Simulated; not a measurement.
# Charge state +1 of Ni_Al in Al3GaN4 (Pm), part 2 of 2

How does the lattice of Al3GaN4 (Pm) respond to Ni_Al at charge +1, and which states lie at the filling edge? The model is a cell of 96 host atoms with 1 Al taken out and 1 Ni put in.

Plane-wave PAW DFT, PBEsol; relaxation and single points of a defect supercell at fixed charge in a uniform background.

So far: The starting structure; Relaxing the atoms, PBEsol.

### 2. Relaxing the atoms, PBEsol (continued)

Level of this step: plane-wave PAW DFT, PBEsol; relaxation of all atoms of a defect supercell at fixed charge in a uniform background.

Relaxation path:

| step | energy less that of the first step (eV) | largest force component (eV/Å) |
| --- | --- | --- |
| 1 | 0.0000 | 1.9194 |
| 2 | -1.7180 | 1.0719 |
| 3 | -2.2879 | 2.6764 |
| 4 | -2.4806 | 0.3441 |
| 5 | -2.4860 | 0.1705 |
| 6 | -2.4476 | 0.4435 |
| 7 | -2.4964 | 0.0259 |
| 8 | -2.4966 | 0.0089 |

Relaxation step 6 was tried and not accepted.

The atoms that moved most (Å, from the sites as typed, ahead of the random displacement, the mean shift of all atoms taken out):

| atom | dx | dy | dz | length |
| --- | --- | --- | --- | --- |
| N23 | 0.066 | -0.033 | -0.022 | 0.077 |
| N69 | -0.040 | -0.031 | -0.022 | 0.055 |
| Ga20 | 0.006 | -0.040 | -0.027 | 0.049 |
| Al67 | -0.024 | -0.006 | -0.039 | 0.046 |
| Al91 | -0.009 | 0.042 | 0.012 | 0.044 |
| Al25 | 0.033 | 0.001 | 0.025 | 0.041 |
| N78 | -0.008 | 0.037 | 0.016 | 0.041 |
| Ni66 | 0.031 | -0.026 | -0.006 | 0.041 |

The largest force component ends at 0.0089 eV/Å, within the tolerance of 0.02 eV/Å. The energy fell by 2.50 eV, counted from the randomly displaced start.

Neighbours of Ni66 at the end:

| atom | distance (Å) |
| --- | --- |
| N23 | 1.860 |
| N69 | 1.888 |
| N85 | 1.909 |
| N78 | 1.912 |
| Ga68 | 3.057 |
| Al73 | 3.088 |
| Ga84 | 3.101 |
| Al75 | 3.108 |
| Al25 | 3.120 |
| N71 | 3.122 |
| Al50 | 3.129 |
| Ga36 | 3.141 |
| Ga20 | 3.144 |
| Al83 | 3.150 |
| Al67 | 3.162 |
| Al91 | 3.165 |

### 3. Single point on the relaxed structure

Defect states can disperse in a cell of this size, so the energy is taken again at a 2×2×2 shifted mesh, on the relaxed structure. This run also reports how far each state near the gap is spread.

The sampling is now a 2×2×2 shifted mesh.

qp1.point/input.yaml reads:

```yaml
crystal:
  checkpoint: "../qp1.relax_smeared.run"
  host: checkpoint
total_charge: 1
basis:
  ecutwfc: 420
  xc_grid: 2
hamiltonian:
  xc: pbesol
kpoints:
  mp_grid: { grid: [2, 2, 2], shift: [0.5, 0.5, 0.5] }
scf:
  occupations: { method: fermi_dirac, width: 0.01 }
  max_iter: 80
output:
  forces: true
  eigenvalues: true
  charged_corrections:
    epsilon: [4.99, 4.79, 4.8]
    static_epsilon: [9.98, 8.63, 8.67]
    defect_position: [0.50046, 0.5, 0.417403]
  eigenstates: { localisation: true }
  populations: true
checkpoint:
  read: "../qp1.relax_smeared.run"
  write: "../qp1.point.run"
  compress: false
  write_wavefunctions: false
  write_every: 100000
```

Started as:

```console
$ dft run input.yaml --threads 4 --pin off --max-ram 14131MiB --backend cpu --events-out ev --progress --plain --runs-dir out
```

Numbers of over 12 decimals in the logs are rounded to 6 here.

What it wrote:

```text
[...]
crystal.checkpoint: the structure is that of <dir>, a `relax` run, at its step 8: its result, under pbesol at a charge of 1 e; 96 atoms read, 0 with a starting moment; crystal.structure_sha256 for this input is
[...]
Crystal: 96 atoms, lattice volume = 1026.364 Å³
Basis set: ecut = 420 eV, 20007 PW (Γ), exchange–correlation on 144×128×150 points (8 copies of the dense FFT grid, shifted against one another)
Bands: 355, of which v1, the nominal top of the filled ones, is band 259 counted from 1 (258 counted from 0)
Symmetry: 1 space group operations
[...]
k-points: 4 of 8 (time reversal used)
[...]
Stability of the state it starts from, as read at its close in the unpolarized treatment: not read negative (Ritz values of 1 − χ₀K, real part plus size of imaginary part, from 1.2 to 1.4, by its mixing steps under no symmetry)
[...]
iter 1 solved again at ethr=1.63e-5 eV; its pass at ethr=3.10e-3 eV (dr2=8.43e-2 eV) is discarded
[...]
SCF iter  11: F=-87371.206496 eV  HF=-87371.206496 eV  |F-HF|=6.37e-8  |Δ(HF+E_count)|=   4.69e-8  Δρ=3.46e-6  dr2=7.27e-8  ethr=1.93e-11  ⟨swp⟩=6.2  Hψ=5506  notcnv=0
SCF 1 converged in 11 iterations: F = -87371.206496 eV  dr2 = 7.27e-8
[...]
SCF converged after 11 iterations
Free energy (F): -87371.206496 eV
[...]
Internal energy: -87371.188261 eV  (E = F + TS)
E sigma→0 (E₀):  -87371.197379 eV
Entropy (-TS):   -0.018235 eV (-0.190 meV/atom)
Fermi energy:    8.407989 eV
[...]
--- Forces (eV/Å), atoms counted from 1 ---
  atom   1  Al    -0.00475841     0.00052647     0.00334874
  atom   2  Al    -0.00849605    -0.01123957     0.00289823
  [... 20 atoms left out ...]
  atom  23  N     -0.00937419     0.04611402     0.00799074
  [... 1 atom left out ...]
  atom  25  Al    -0.00101204     0.00149482     0.00513079
  [... 10 atoms left out ...]
  atom  36  Ga    -0.00270393     0.00389425     0.00353435
  [... 29 atoms left out ...]
  atom  66  Ni     0.00067362     0.04265597     0.00528501
  [... 1 atom left out ...]
  atom  68  Ga     0.00801029    -0.00182622     0.00254779
  atom  69  N      0.03586133    -0.01681716     0.02697298
  [... 3 atoms left out ...]
  atom  73  Al     0.00072005    -0.01064359    -0.00282676
  [... 1 atom left out ...]
  atom  75  Al     0.00349990     0.00591625    -0.00281323
  [... 2 atoms left out ...]
  atom  78  N     -0.00190050    -0.07671493    -0.00121486
  [... 6 atoms left out ...]
  atom  85  N     -0.02151476    -0.02591948    -0.03336640
  [... 11 atoms left out ...]
  max |Σ_I F_I| component: 5.31e-5 eV/Å
[...]
F Makov-Payne    = n/a  (the rows are of the electrons' constant alone; dft place-levels tells what screens the charge)
[...]
--- Band table (eV) ---
[...]
[... further k-points left out ...]
--- Löwdin populations: 96 sites ---
  site symbol       q [e]
     0     Al      1.9073
     1     Al      1.9056
  [... 20 atoms left out ...]
    22      N      5.6785
  [... 1 atom left out ...]
    24     Al      1.9222
  [... 10 atoms left out ...]
    35     Ga     12.2827
  [... 29 atoms left out ...]
    65     Ni     16.8670
  [... 1 atom left out ...]
    67     Ga     12.2908
    68      N      5.8317
  [... 3 atoms left out ...]
    72     Al      1.9277
  [... 1 atom left out ...]
    74     Al      1.9338
  [... 2 atoms left out ...]
    77      N      5.8948
  [... 6 atoms left out ...]
    84      N      5.8185
  [... 11 atoms left out ...]
  spilling = 0.005363 (of n_electrons = 518.000000)
```

It took 58 s on 4 threads of Intel Xeon 6975P-C (Granite Rapids), shared host; peak memory 6.3 GiB; 3.7 min of CPU time.

Reading the cycles: dr2 is the Hartree energy of the density residual (eV), the measure of convergence; HF is the Harris–Foulkes estimate of the energy, which meets the free energy F at convergence.

Under PBEsol at a 2×2×2 shifted mesh the largest force component on this structure is 0.08 eV/Å.

States next to the filling edge at the first k-point, on the run's own zero (eigenstates.tsv). The participation number counts the atoms that a state is spread over, of 96; bands count from 0.

| spin | band | energy (eV) | occupation | participation | largest share on | share |
| --- | --- | --- | --- | --- | --- | --- |
| both | 253 | 7.372 | 2.00 | 53.7 | Ni66 | 0.04 |
| both | 254 | 7.476 | 2.00 | 12.3 | Ni66 | 0.25 |
| both | 255 | 7.516 | 2.00 | 25.3 | Ni66 | 0.15 |
| both | 256 | 7.551 | 2.00 | 51.4 | Ni66 | 0.05 |
| both | 257 | 7.603 | 2.00 | 32.3 | Ni66 | 0.12 |
| both | 258 | 8.383 | 1.85 | 4.2 | Ni66 | 0.44 |
| both | 259 | 8.430 | 0.19 | 4.7 | Ni66 | 0.41 |
| both | 260 | 8.496 | 0.00 | 4.6 | Ni66 | 0.41 |
| both | 261 | 12.006 | 0.00 | 84.3 | N71 | 0.02 |
| both | 262 | 12.527 | 0.00 | 86.3 | Al18 | 0.02 |
| both | 263 | 12.788 | 0.00 | 85.0 | Ga68 | 0.02 |

Valence electrons by atom (Löwdin), nearest atoms first, with the excess over far atoms of the same element, which can also hold differences between inequivalent host sites (the log counts sites from 0):

| atom | distance from the centre (Å) | electrons | excess |
| --- | --- | --- | --- |
| Ni66 | 0.04 | 16.867 | - |
| N23 | 1.83 | 5.679 | -0.248 |
| N85 | 1.90 | 5.818 | -0.108 |
| N78 | 1.91 | 5.895 | -0.032 |
| N69 | 1.92 | 5.832 | -0.095 |
| Al25 | 3.09 | 1.922 | 0.012 |
| Ga68 | 3.10 | 12.291 | 0.019 |
| Al73 | 3.10 | 1.928 | 0.018 |

### 4. Summary of results

| Item | Value |
| --- | --- |
| charge | +1 |
| total moment | none, the run has no spin polarisation |
| energy over the lowest state of this charge, uncorrected | 0.42 eV |
| energy gained in the first finished relaxation of this state as set up | 2.50 eV, from the randomly displaced start |
| largest displacement from the ideal sites | 0.08 Å |
| neighbours of Ni66 | N 1.86, N 1.89, N 1.91, N 1.91, Ga 3.06, Al 3.09, Ga 3.10, Al 3.11, Al 3.12, N 3.12, Al 3.13, Ga 3.14, Ga 3.14 Å |
| correction by place-levels, image charge and alignment (PBEsol) | 0.26 eV |
| move of Ni66 off its site | 0.04 Å |
| states at the filling edge | filled in part |

At charge +1 the cell relaxes by 2.50 eV from its start (a figure that depends in part on that start) in its first finished relaxation; after the last one (PBEsol) atoms stand up to 0.08 Å from the ideal sites. place-levels (PBEsol) holds charge +1 at 2 μB (lowest), 4 μB (0.34 eV over the lowest) and 0 μB (0.42 eV over the lowest), and puts (+1/0) at 0.24 eV above the valence top, with a gap of 3.48 eV. Another run of this charge, with another spin or start, lies 0.42 eV lower under PBEsol at a 2×2×2 shifted mesh, so this is not the ground state. The energy fell by 2.497 eV from the randomly displaced start; against the sites as typed, N23 ends farthest off, by 0.08 Å, once the mean shift is taken out. Under PBEsol at a 2×2×2 shifted mesh, some levels at the filling edge are filled in part, under a smearing of 0.01 eV. Fixed occupations did not converge here, and a width of 0.01 eV did. Limits: PBEsol makes the gap too small and tends to spread out bound carriers.

[Logs are printed without paths, hosts, clocks, repeated set-up lines and the standing remarks that a program may print on its own settings, such as how far it seeks lower states.]

[Hosts, paths, dates, database ids (printed as entryN), source tags and the programs' standing remarks are cut or masked in the printed files.]

[A defect's name tells the site on which it was built; relaxed atoms can leave that site.]

[For some hosts the program warned that the k-mesh of the response run may be too coarse for force constants and the static dielectric constant; such warnings are not shown here.]
